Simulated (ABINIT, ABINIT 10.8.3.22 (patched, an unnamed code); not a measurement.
# RbCaH3 (Pm-3m): G0W0 on several meshes in ABINIT

Wanted: mesh dependence and cost of G0W0 for RbCaH3 (Pm-3m).

Main program and level: ABINIT 10.8.3.22 (patched build); LDA and many-body steps on it, plane waves.

### Step 1. The structure

The structure is cubic, space group Pm-3m (No. 221). The conventional cell has a = 4.547 Å, b = 4.547 Å, c = 4.547 Å, α = 90.00°, β = 90.00°, γ = 90.00°. Nearest to Rb lie 12 H at 3.22 Å. Ca has 6 H at 2.27 Å nearest. Nearest to H lie 2 Ca at 2.27 Å and 8 H at 3.22 Å and 4 Rb at 3.22 Å. Farther neighbours are not listed.

As a file:

```cif
data_structure
_symmetry_space_group_name_H-M 'P 1'
_symmetry_Int_Tables_number 1
_cell_length_a 4.5470
_cell_length_b 4.5470
_cell_length_c 4.5470
_cell_angle_alpha 90.000
_cell_angle_beta 90.000
_cell_angle_gamma 90.000
_cell_volume 94.01
loop_
_atom_site_label
_atom_site_type_symbol
_atom_site_fract_x
_atom_site_fract_y
_atom_site_fract_z
_atom_site_occupancy
Rb1 Rb 0.00000 0.00000 0.00000 1
Ca2 Ca 0.50000 0.50000 0.50000 1
H3 H 0.00000 0.50000 0.50000 1
H4 H 0.50000 0.00000 0.50000 1
H5 H 0.50000 0.50000 0.00000 1
```

The cell and positions come from the Crystallography Open Database and are kept as given unless a step says otherwise.

### Step 2. Empty states on the mesh, 2×2×2 mesh, 179 bands

This step: ABINIT 10.8.3.22 (patched build); DFT, LDA, plane waves, norm-conserving pseudopotentials.

The sums over transitions need many empty states on a uniform mesh; this step solves for them.

Contents of run.abi:

```
acell 3*1.0 Angstrom
rprim 
  4.547000000000 0.000000000000 0.000000000000
  0.000000000000 4.547000000000 0.000000000000
  0.000000000000 0.000000000000 4.547000000000
ntypat 3
znucl 37 20 1
natom 5
typat 1 2 3 3 3
xred 
  0.000000000000 0.000000000000 0.000000000000
  0.500000000000 0.500000000000 0.500000000000
  0.000000000000 0.500000000000 0.500000000000
  0.500000000000 0.000000000000 0.500000000000
  0.500000000000 0.500000000000 0.000000000000
pp_dirpath "pseudos"
pseudos "Rb.upf, Ca.upf, H.upf"
ecut 31
ngkpt 2 2 2
nshiftk 1
shiftk 0 0 0
kptopt 1
chksymbreak 0
iscf -2
irdden 1
istwfk *1
nband 179
nbdbuf 16
tolwfr 1e-09
nstep 60
prtvol 0
indata_prefix "in"
outdata_prefix "out"
tmpdata_prefix "tmp"
```

On the command line:

```
> abinit run.abi > log
```

Numbers of over 12 decimals in the logs are rounded to 6 here.

The program printed:

```text
.Version 10.8.3.22 of ABINIT. v10.8.2 released Aug 2026.

 Symmetries : space group Pm -3 m (#221); Bravais cP (primitive cubic)
[... echo of the input left out ...]
== DATASET  1 ==================================================================
-   mpi_nproc: 1, omp_nthreads: -1 (-1 if OMP is not activated)

--- !DatasetInfo
iteration_state: {dtset: 1, }
dimensions: {natom: 5, nkpt: 4, mband: 179, nsppol: 1, nspinor: 1, nspden: 1, mpw: 5248, }
cutoff_energies: {ecut:  31.0, pawecutdg:  -1.0, }
[...]
2.65098    2.65098    2.65129    2.65129    2.65129    2.67827    2.67827    2.67827
   2.73937    2.75375    2.75375    2.75376    2.77345    2.78338    2.78338    2.78351
   2.79191    2.79195    2.83092
 prteigrs : prtvol=0 or 1, do not print more k-points.

== END DATASET(S) ==============================================================
================================================================================

 -outvars: echo values of variables after computation  --------
            nband         179
             nkpt           4
          spgroup         221
 [... the other variables as echoed above ...]

 Calculation completed.
```

Run time: 1.9 min. Hardware: 1 MPI rank of Arm Neoverse V2, shared host; peak memory 0.14 GiB.

This step gave:

```
gap                                                           : 2.932 eV
k of the valence top                                          : 0.5, 0.5, 0
k of the conduction bottom                                    : 0.5, 0.5, 0
least direct gap                                              : 2.932 eV
k points computed                                             : 4
lowest point of the top converged band, above the valence top : 72.3230 eV
```

On this mesh the gap is 2.932 eV.

The density comes from a self-consistent run that is not shown.

### Step 3. Screening, 2×2×2 mesh, 73 bands, screening to 114.3 eV

The RPA dielectric matrix is built and inverted for each q.

This step: RPA screening on LDA, plane waves, norm-conserving pseudopotentials.

run.abi: that of step 2 with these lines changed.

```diff
@@ -23,10 +23,11 @@
 chksymbreak 0
-iscf -2
-irdden 1
 istwfk *1
-nband 179
-nbdbuf 16
-tolwfr 1e-09
-nstep 60
-prtvol 0
+occopt 1
+irdwfk 1
+optdriver 3
+nband 73
+ecuteps 4.2
+inclvkb 2
+awtr 1
+symchi 1
 indata_prefix "in"
```

On the command line:

```
> abinit run.abi > log
```

The program printed:

```text
.Version 10.8.3.22 of ABINIT. v10.8.2 released Aug 2026.

 Symmetries : space group Pm -3 m (#221); Bravais cP (primitive cubic)
[... echo of the input left out ...]
== DATASET  1 ==================================================================
-   mpi_nproc: 1, omp_nthreads: -1 (-1 if OMP is not activated)

--- !DatasetInfo
iteration_state: {dtset: 1, }
dimensions: {natom: 5, nkpt: 4, mband: 73, nsppol: 1, nspinor: 1, nspden: 1, mpw: 5248, }
cutoff_energies: {ecut:  31.0, pawecutdg:  -1.0, }
electrons: {nelect:   2.20000000E+01, charge:   0.00000000E+00, occopt:   1.00000000E+00, tsmear:   1.00000000E-02, }

 SCREENING: Calculation of the susceptibility and dielectric matrices

 Based on a program developped by R.W. Godby, V. Olevano, G. Onida, and L. Reining.
 Incorporated in ABINIT by V. Olevano, G.-M. Rignanese, and M. Torrent.
.Using double precision arithmetic ; gwpc =  8

[... cell and pseudopotentials left out ...]
--------------------------------------------------------------------------------

 ==== K-mesh for the wavefunctions ====
 Number of points in the irreducible wedge :     4
[... list of points left out ...]
 Together with 48 symmetry operations and time-reversal symmetry
 yields     8 points in the full Brillouin Zone.

 ==== Q-mesh for the screening function ====
 Number of points in the irreducible wedge :     4
[... list of points left out ...]
 Together with 48 symmetry operations and time-reversal symmetry
 yields     8 points in the full Brillouin Zone.

 setmesh: FFT mesh size selected  =    30x   30x   30
          total number of points  =        27000

 vcoul_init : cutoff-mode = AUXILIARY_FUNCTION
 q-points for optical limit:   1
     1)      0.000010    0.000020    0.000030

- screening: taking advantage of time-reversal symmetry
- Maximum band index for partially occupied states nbvw = 11
- Remaining bands to be divided among processors   nbcw = 62
- Number of bands treated by each node ~62

 Number of electrons calculated from density =   22.0000; Expected =   22.0000
 average of density, n =  0.034678
 r_s =    1.9023
 omega_plasma =   17.9631 [eV]

 calculating chi0 at frequencies [eV] :
  1    0.000000E+00    0.000000E+00
  2    0.000000E+00    1.796310E+01

--------------------------------------------------------------------------------
  q-point number  1        q = ( 0.000000, 0.000000, 0.000000) [r.l.u.]
--------------------------------------------------------------------------------
[... chi0 elements left out ...]
 For q-point:  0.000010 0.000020 0.000030
  dielectric constant =   3.8036
  dielectric constant without local fields =   4.2891

  Average fulfillment of the sum rule on Im[epsilon] for q-point    1 :     64.83  [%]
[... wings left out ...]
  q-point number  2        q = ( 0.500000, 0.000000, 0.000000) [r.l.u.]
--------------------------------------------------------------------------------
[... chi0 elements left out ...]
  Average fulfillment of the sum rule on Im[epsilon] for q-point    2 :     72.84  [%]

 [... 2 further q-points ...]
```

Run time: 11 s. Hardware: 1 MPI rank; peak memory 0.24 GiB.

This step gave:

```yaml
eps_infinity_with_local_fields_on_this_mesh_along_the_program_s_q_direction: 3.804
the_same_without_local_fields: 4.289
plasma_frequency: 17.96 eV
plane_waves_in_the_screening_matrix: 251
```

Local fields lower ε∞ by 11 %. On a Γ-centred mesh this coarse the value itself is usually too large, while a short band sum pulls it down.

### Step 4. 2×2×2

The self-energy is evaluated for the states that the input lists, and the levels follow from it, in one-shot runs by the linearised quasiparticle equation.

This step: G0W0 on LDA, plane waves, norm-conserving pseudopotentials.

run.abi: that of step 3 with these lines changed.

```diff
@@ -26,8 +26,17 @@
 irdwfk 1
-optdriver 3
+optdriver 4
 nband 73
+gwcalctyp 0
+ecutsigx 31
+symsigma 1
+nkptgw 2
+kptgw 
+  0.5000000000 0.5000000000 0.0000000000
+  0.0000000000 0.0000000000 0.0000000000
+bdgw 
+  10 14
+  10 14
 ecuteps 4.2
-inclvkb 2
-awtr 1
-symchi 1
+irdscr 1
+ppmodel 1
 indata_prefix "in"
```

On the command line:

```
> abinit run.abi > log
```

The program printed:

```text
.Version 10.8.3.22 of ABINIT. v10.8.2 released Aug 2026.

 Symmetries : space group Pm -3 m (#221); Bravais cP (primitive cubic)
[... echo of the input left out ...]
== DATASET  1 ==================================================================
-   mpi_nproc: 1, omp_nthreads: -1 (-1 if OMP is not activated)

--- !DatasetInfo
iteration_state: {dtset: 1, }
dimensions: {natom: 5, nkpt: 4, mband: 73, nsppol: 1, nspinor: 1, nspden: 1, mpw: 5248, }
cutoff_energies: {ecut:  31.0, pawecutdg:  -1.0, }
electrons: {nelect:   2.20000000E+01, charge:   0.00000000E+00, occopt:   1.00000000E+00, tsmear:   1.00000000E-02, }

 SIGMA: Calculation of the GW corrections

 Based on a program developped by R.W. Godby, V. Olevano, G. Onida, and L. Reining.
 Incorporated in ABINIT by V. Olevano, G.-M. Rignanese, and M. Torrent.
.Using double precision arithmetic ; gwpc =  8

[... cell and pseudopotentials left out ...]
--------------------------------------------------------------------------------

 ==== K-mesh for the wavefunctions ====
 Number of points in the irreducible wedge :     4
[... list of points left out ...]
 Together with 48 symmetry operations and time-reversal symmetry
 yields     8 points in the full Brillouin Zone.

 ==== Q-mesh for screening function ====
 Number of points in the irreducible wedge :     4
[... list of points left out ...]
 Together with 48 symmetry operations and time-reversal symmetry
 yields     8 points in the full Brillouin Zone.

 vcoul_init : cutoff-mode = AUXILIARY_FUNCTION
 q-points for optical limit:   1
     1)      0.000010    0.000020    0.000030
 setmesh: FFT mesh size selected  =    45x   45x   45
          total number of points  =        91125

 Number of electrons calculated from density =   22.0000; Expected =   22.0000
 average of density, n =  0.034678
 r_s =    1.9023
 omega_plasma =   17.9631 [eV]

 === KS Band Gaps ===
  >>>> For spin  1
   Minimum direct gap =   2.9320 [eV], located at k-point      :   0.5000  0.5000  0.0000
   Fundamental gap    =   2.9320 [eV], Top of valence bands at :   0.5000  0.5000  0.0000
                                       Bottom of conduction at :   0.5000  0.5000  0.0000
 SIGMA fundamental parameters:
 PLASMON POLE MODEL  1
 number of plane-waves for SigmaX                 5185
 number of plane-waves for SigmaC and W            251
 number of plane-waves for wavefunctions          5185
 number of bands                                    73
 number of independent spin polarizations            1
 number of spinorial components                      1
 number of k-points in IBZ                           4
 number of q-points in IBZ                           4
 number of symmetry operations                      48
 number of k-points in BZ                            8
 number of q-points in BZ                            8
 number of frequencies for dSigma/dE                 9
 frequency step for dSigma/dE [eV]                0.25
 number of omega for Sigma on real axis              0
 max omega for Sigma on real axis  [eV]           0.00
 zcut for avoiding poles [eV]                     0.10

 EPSILON^-1 parameters (SCR file):
 dimension of the eps^-1 matrix on file            251
 dimension of the eps^-1 matrix used               251
 number of plane-waves for wavefunctions          5185
 number of bands                                    73
 number of q-points in IBZ                           4
 number of frequencies                               2
 number of real frequencies                          1
 number of imag frequencies                          1

 matrix elements of self-energy operator (all in [eV])

 Perturbative Calculation

--- !SelfEnergy_ee
iteration_state: {dtset: 1, }
kpoint     : [   0.500,    0.500,    0.000, ]
spin       : 1
KS_gap     :    2.932
QP_gap     :    5.383
Delta_QP_KS:    2.451
data: !SigmaeeData |
     Band     E0 <VxcDFT>   SigX SigC(E0)      Z dSigC/dE  Sig(E)    E-E0       E
       10  -0.178 -10.559 -14.030   2.094   0.778  -0.285 -11.630  -1.071  -1.249
       11  -0.178 -10.559 -14.030   2.094   0.778  -0.285 -11.630  -1.071  -1.249
       12   2.754  -8.603  -3.729  -3.195   0.822  -0.217  -7.223   1.380   4.134
       13   4.654 -11.039  -4.859  -3.623   0.803  -0.246  -8.987   2.051   6.706
       14   4.654 -11.039  -4.859  -3.623   0.803  -0.246  -8.987   2.051   6.706

--- !SelfEnergy_ee
iteration_state: {dtset: 1, }
kpoint     : [   0.000,    0.000,    0.000, ]
spin       : 1
KS_gap     :    6.262
QP_gap     :    9.605
Delta_QP_KS:    3.343
data: !SigmaeeData |
     Band     E0 <VxcDFT>   SigX SigC(E0)      Z dSigC/dE  Sig(E)    E-E0       E
       10  -0.543 -10.628 -13.684   1.987   0.775  -0.290 -11.456  -0.829  -1.372
       11  -0.543 -10.628 -13.684   1.987   0.775  -0.290 -11.456  -0.829  -1.372
       12   5.719 -13.158  -5.920  -4.019   0.781  -0.280 -10.644   2.514   8.233
       13   5.719 -13.158  -5.920  -4.019   0.781  -0.280 -10.644   2.514   8.233
       14   5.719 -13.158  -5.920  -4.019   0.781  -0.280 -10.644   2.514   8.233

== END DATASET(S) ==============================================================
================================================================================

 -outvars: echo values of variables after computation  --------
           etotal      0.0000000000E+00
            nband          73
             nkpt           4
          spgroup         221
 [... the other variables as echoed above ...]

 Calculation completed.
```

Wall time 12 s (1 MPI rank); peak memory 0.25 GiB.

This step gave:

| Item | Value |
| --- | --- |
| G0W0 gap on the points computed | 5.383 eV |
| starting gap on the mesh | 2.932 eV |
| k of the valence top | 0.5, 0.5, 0 |
| k of the conduction bottom | 0.5, 0.5, 0 |
| Z at the valence top | 0.778 |
| Z at the conduction bottom | 0.822 |
| least direct G0W0 gap on the computed points | 5.383 eV |

The gap on the mesh goes from 2.93 eV to 5.38 eV, a correction of +2.45 eV.

### Step 5. Empty states on the mesh, 4×4×4 mesh, 79 bands

This step: DFT, LDA, plane waves, norm-conserving pseudopotentials.

run.abi: that of step 4 with these lines changed.

```diff
@@ -18,3 +18,3 @@
 ecut 31
-ngkpt 2 2 2
+ngkpt 4 4 4
 nshiftk 1
@@ -23,20 +23,10 @@
 chksymbreak 0
+iscf -2
+irdden 1
 istwfk *1
-occopt 1
-irdwfk 1
-optdriver 4
-nband 73
-gwcalctyp 0
-ecutsigx 31
-symsigma 1
-nkptgw 2
-kptgw 
-  0.5000000000 0.5000000000 0.0000000000
-  0.0000000000 0.0000000000 0.0000000000
-bdgw 
-  10 14
-  10 14
-ecuteps 4.2
-irdscr 1
-ppmodel 1
+nband 79
+nbdbuf 6
+tolwfr 1e-09
+nstep 60
+prtvol 0
 indata_prefix "in"
```

On the command line:

```
> abinit run.abi > log
```

The program printed:

```text
.Version 10.8.3.22 of ABINIT. v10.8.2 released Aug 2026.

 Symmetries : space group Pm -3 m (#221); Bravais cP (primitive cubic)
[... echo of the input left out ...]
== DATASET  1 ==================================================================
-   mpi_nproc: 1, omp_nthreads: -1 (-1 if OMP is not activated)

--- !DatasetInfo
iteration_state: {dtset: 1, }
dimensions: {natom: 5, nkpt: 10, mband: 79, nsppol: 1, nspinor: 1, nspden: 1, mpw: 5248, }
cutoff_energies: {ecut:  31.0, pawecutdg:  -1.0, }
[...]
1.14571    1.17599    1.17599    1.21184    1.21184    1.21184    1.22343    1.22343
   1.22343    1.25332    1.26147    1.37865    1.37865    1.37865    1.38317    1.38317
   1.38317    1.43684    1.43701    1.45277    1.45279    1.45351    1.45661
 prteigrs : prtvol=0 or 1, do not print more k-points.

== END DATASET(S) ==============================================================
================================================================================

 -outvars: echo values of variables after computation  --------
            nband          79
             nkpt          10
          spgroup         221
 [... the other variables as echoed above ...]

 Calculation completed.
```

It took 84 s on 1 MPI rank; peak memory 0.13 GiB.

Numbers from this step:

```
gap                                                           : 2.932 eV
k of the valence top                                          : 0.5, 0.5, 0
k of the conduction bottom                                    : 0.5, 0.5, 0
least direct gap                                              : 2.932 eV
k points computed                                             : 10
lowest point of the top converged band, above the valence top : 37.81 eV
```

On this mesh the gap is 2.932 eV.

### Step 6. Screening, 4×4×4 mesh, 73 bands, screening to 114.3 eV

This step: RPA screening on LDA, plane waves, norm-conserving pseudopotentials.

run.abi: that of step 5 with these lines changed.

```diff
@@ -23,10 +23,11 @@
 chksymbreak 0
-iscf -2
-irdden 1
 istwfk *1
-nband 79
-nbdbuf 6
-tolwfr 1e-09
-nstep 60
-prtvol 0
+occopt 1
+irdwfk 1
+optdriver 3
+nband 73
+ecuteps 4.2
+inclvkb 2
+awtr 1
+symchi 1
 indata_prefix "in"
```

On the command line:

```
> abinit run.abi > log
```

The program printed:

```text
.Version 10.8.3.22 of ABINIT. v10.8.2 released Aug 2026.

 Symmetries : space group Pm -3 m (#221); Bravais cP (primitive cubic)
[... echo of the input left out ...]
== DATASET  1 ==================================================================
-   mpi_nproc: 1, omp_nthreads: -1 (-1 if OMP is not activated)

--- !DatasetInfo
iteration_state: {dtset: 1, }
dimensions: {natom: 5, nkpt: 10, mband: 73, nsppol: 1, nspinor: 1, nspden: 1, mpw: 5248, }
cutoff_energies: {ecut:  31.0, pawecutdg:  -1.0, }
electrons: {nelect:   2.20000000E+01, charge:   0.00000000E+00, occopt:   1.00000000E+00, tsmear:   1.00000000E-02, }

 SCREENING: Calculation of the susceptibility and dielectric matrices

 Based on a program developped by R.W. Godby, V. Olevano, G. Onida, and L. Reining.
 Incorporated in ABINIT by V. Olevano, G.-M. Rignanese, and M. Torrent.
.Using double precision arithmetic ; gwpc =  8

[... cell and pseudopotentials left out ...]
--------------------------------------------------------------------------------

 ==== K-mesh for the wavefunctions ====
 Number of points in the irreducible wedge :    10
[... list of points left out ...]
 Together with 48 symmetry operations and time-reversal symmetry
 yields    64 points in the full Brillouin Zone.

 ==== Q-mesh for the screening function ====
 Number of points in the irreducible wedge :    10
[... list of points left out ...]
 Together with 48 symmetry operations and time-reversal symmetry
 yields    64 points in the full Brillouin Zone.

 setmesh: FFT mesh size selected  =    30x   30x   30
          total number of points  =        27000

 vcoul_init : cutoff-mode = AUXILIARY_FUNCTION
 q-points for optical limit:   1
     1)      0.000010    0.000020    0.000030

- screening: taking advantage of time-reversal symmetry
- Maximum band index for partially occupied states nbvw = 11
- Remaining bands to be divided among processors   nbcw = 62
- Number of bands treated by each node ~62

 Number of electrons calculated from density =   22.0000; Expected =   22.0000
 average of density, n =  0.034678
 r_s =    1.9023
 omega_plasma =   17.9631 [eV]

 calculating chi0 at frequencies [eV] :
  1    0.000000E+00    0.000000E+00
  2    0.000000E+00    1.796310E+01

--------------------------------------------------------------------------------
  q-point number  1        q = ( 0.000000, 0.000000, 0.000000) [r.l.u.]
--------------------------------------------------------------------------------
[... chi0 elements left out ...]
 For q-point:  0.000010 0.000020 0.000030
  dielectric constant =   3.1199
  dielectric constant without local fields =   3.5311

  Average fulfillment of the sum rule on Im[epsilon] for q-point    1 :     64.57  [%]
[... wings left out ...]
  q-point number  2        q = ( 0.250000, 0.000000, 0.000000) [r.l.u.]
--------------------------------------------------------------------------------
[... chi0 elements left out ...]
  Average fulfillment of the sum rule on Im[epsilon] for q-point    2 :     77.90  [%]

 [... 8 further q-points ...]
```

Elapsed: 79 s, on 1 MPI rank; peak memory 0.47 GiB.

This step gave:

```
ε∞ with local fields, on this mesh, along the program's q direction : 3.120
the same without local fields                                       : 3.531
plasma frequency                                                    : 17.96 eV
plane waves in the screening matrix                                 : 251
```

(Part 1 of 2 ends here.)

[Paths, hosts, dates, memory and timing lines, banners, echoed tables and standing remarks are left out of the program output.]

[Logs are printed without paths, hosts, clocks, repeated set-up lines and the standing remarks that a program may print on its own settings, such as how far it seeks lower states.]

[Runs of the session that timed out or met a known fault of the program may be left out.]

[Hosts, paths, dates, database ids (printed as entryN), source tags and the programs' standing remarks are cut or masked in the printed files.]

[G0W0 gaps are taken among the corrected bands and points alone; a level outside them can change the order at an edge.]

[Where the unnamed code stands beside ABINIT at settings called matched, ABINIT's density can come from a denser mesh and the files from another edition; pairs whose starting gaps differed by over 0.03 eV were left out, so agreement reads better than it is.]
